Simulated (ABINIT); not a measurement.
BiOBr (P4/nmm), treated twice.

The database entry behind the starting cell differs from later determinations by our own check (0.1 to 0.3 % short, probably kX units), so it need not match the best structure at ambient conditions.

```xyz
6
Lattice="3.9160 0.0000 0.0000 0.0000 3.9160 0.0000 0.0000 0.0000 8.0770" Properties=species:S:1:pos:R:3 pbc="T T T"
Bi    0.0000    1.9580    1.2439
Bi    1.9580    0.0000    6.8331
Br    0.0000    1.9580    5.2743
Br    1.9580    0.0000    2.8027
O     0.0000    0.0000    0.0000
O     1.9580    1.9580    0.0000
```

The cell and positions come from the Crystallography Open Database and are kept as given unless a step says otherwise. Spin-orbit coupling is left out unless a run names it.

The first (ABINIT, G0W0 on PBEsol, norm-conserving files, 4×4×2 mesh, 81 bands, screening to 62.6 eV, Godby-Needs plasmon pole) moved the gap on the mesh from 2.21 eV to 3.73 eV.

**Question.** What gap does the second give (ABINIT, G0W0 on PBEsol, norm-conserving files, 4×4×2 mesh, 160 bands, screening to 114.3 eV, Godby-Needs plasmon pole)?

3.63 eV, that is −0.10 eV from the first. More bands and a higher cutoff deepen the correlation part, unequally for the two edges.

In the G0W0 run levels were corrected at 3 k points alone, so a gap called «on the mesh» is the least over those, and an edge elsewhere would be missed.

A denser mesh or path gives a starting gap of 2.10 eV: the GW mesh misses a band edge, so its gaps are not the fundamental one.

Wall times in the study that this comes from, which may hold more runs than are used here (ABINIT, PBEsol, BiBrO, 6 atoms, cutoff 42 Ha), all on 8 MPI ranks of Intel Xeon Platinum 8488C (Sapphire Rapids), shared host:

| run | k-mesh | bands | screening cutoff | frequencies | wall time |
| --- | --- | --- | --- | --- | --- |
| SCF | 6×6×4 | – | – | – | 3.9 min |
| states at fixed density | 4×4×2 | 359 | – | – | 17 min |
| screening | 4×4×2 | 81 | 2.3 Ha | plasmon pole | 2.1 min |
| G0W0 self-energy | 4×4×2 | 81 | 2.3 Ha | plasmon pole | 24 s |
| screening | 4×4×2 | 160 | 4.2 Ha | plasmon pole | 7.6 min |
| G0W0 self-energy | 4×4×2 | 160 | 4.2 Ha | plasmon pole | 43 s |

Each time is that of one step. Some steps read the files of earlier runs, which need not all be listed here.

[Paths, hosts, dates, memory and timing lines, banners, echoed tables and standing remarks are left out of the program output.]

[Logs are printed without paths, hosts, clocks, repeated set-up lines and the standing remarks that a program may print on its own settings, such as how far it seeks lower states.]

[Runs of the session that timed out or met a known fault of the program may be left out.]

[Hosts, paths, dates, database ids (printed as entryN), source tags and the programs' standing remarks are cut or masked in the printed files.]

[G0W0 gaps are taken among the corrected bands and points alone; a level outside them can change the order at an edge.]

[Where the unnamed code stands beside ABINIT at settings called matched, ABINIT's density can come from a denser mesh and the files from another edition; pairs whose starting gaps differed by over 0.03 eV were left out, so agreement reads better than it is.]
